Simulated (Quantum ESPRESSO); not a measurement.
Entries from a set of simulations; values are calculated unless marked as measured.

```
! title: BaLiF3 (Pm-3m): third-order response
! method: DFT LDA, scalar-relativistic, plane waves, PseudoDojo norm-conserving pseudopotentials
! program: Quantum ESPRESSO 8.0 development, patched
! settings of one run: cutoff 84 Ry, 8×8×8 k-mesh, fixed occupations, response threshold 1.00e-18, field response on, Raman on, q point (0, 0, 0)
! notes: These are harmonic frequencies at zero temperature: anharmonic shifts and linewidths and thermal expansion are left out. Spin-orbit coupling is left out, which can matter for the heavy elements here. The structure comes from a database and need not be the phase that is stable at ambient conditions.
! space group after relaxation: Pm-3m
! volume per atom: 11.8 Å³
! gap on the k-mesh: 6.65 eV
! highest optical zone-centre mode (no LO-TO term): 404.9 cm⁻¹
! lowest optical zone-centre mode: 152.2 cm⁻¹
! highest mode moved by the LO-TO term: 516.1 cm⁻¹
! mean high-frequency dielectric constant: 2.72
! largest Born charge in size (third of the trace): 2.78 e
! mean static dielectric constant: 12.2
! imaginary optical modes at the zone centre (no q mesh in this session): none
CELL_PARAMETERS angstrom
3.89244 0.00000 0.00000
0.00000 3.89244 0.00000
0.00000 0.00000 3.89244
ATOMIC_POSITIONS crystal
Ba 0.00000 0.00000 0.00000
Li 0.50000 0.50000 0.50000
F 0.00000 0.50000 0.50000
F 0.50000 0.50000 0.00000
F 0.50000 0.00000 0.50000
```

Wall times in the study that this comes from, which may hold more runs than are used here (LDA, BaLiF3, 5 atoms), on shared hosts:

| program | run | k-mesh | cutoff | hardware | runs | wall time |
| --- | --- | --- | --- | --- | --- | --- |
| Quantum ESPRESSO's pw.x | SCF | 4×4×4 | 84 Ry | 4 MPI ranks of Arm Neoverse V2 | 1 | 4.7 s |
| Quantum ESPRESSO's pw.x | cell relaxation | 6×6×6 | 101 Ry | 4 MPI ranks of Arm Neoverse V2 | 1 | 54 s |
| Quantum ESPRESSO's pw.x | SCF | 8×8×8 | 84 Ry | 4 MPI ranks of Arm Neoverse V2 | 1 | 17 s |
| Quantum ESPRESSO's ph.x | phonons by linear response | 8×8×8 | 84 Ry | 4 MPI ranks of Arm Neoverse V2 | 1 | 23 min |
| Quantum ESPRESSO's dynmat.x | zone-centre modes, IR and Raman | 8×8×8 | 84 Ry | 1 thread of Arm Neoverse V2 | 2 | 0.45 to 0.47 s each |
| Quantum ESPRESSO's dynmat.x | zone-centre modes, IR and Raman (altered settings) | 8×8×8 | 84 Ry | 1 thread of Arm Neoverse V2 | 1 | 0.45 s |

Each time is that of one step. Some steps read the files of earlier runs, which need not all be listed here.

[Host names and launcher messages were left out of these logs when they were recorded.]

[Logs are printed without paths, hosts, clocks, repeated set-up lines and the standing remarks that a program may print on its own settings, such as how far it seeks lower states.]

[Hosts, paths, dates, database ids (printed as entryN), source tags and the programs' standing remarks are cut or masked in the printed files.]
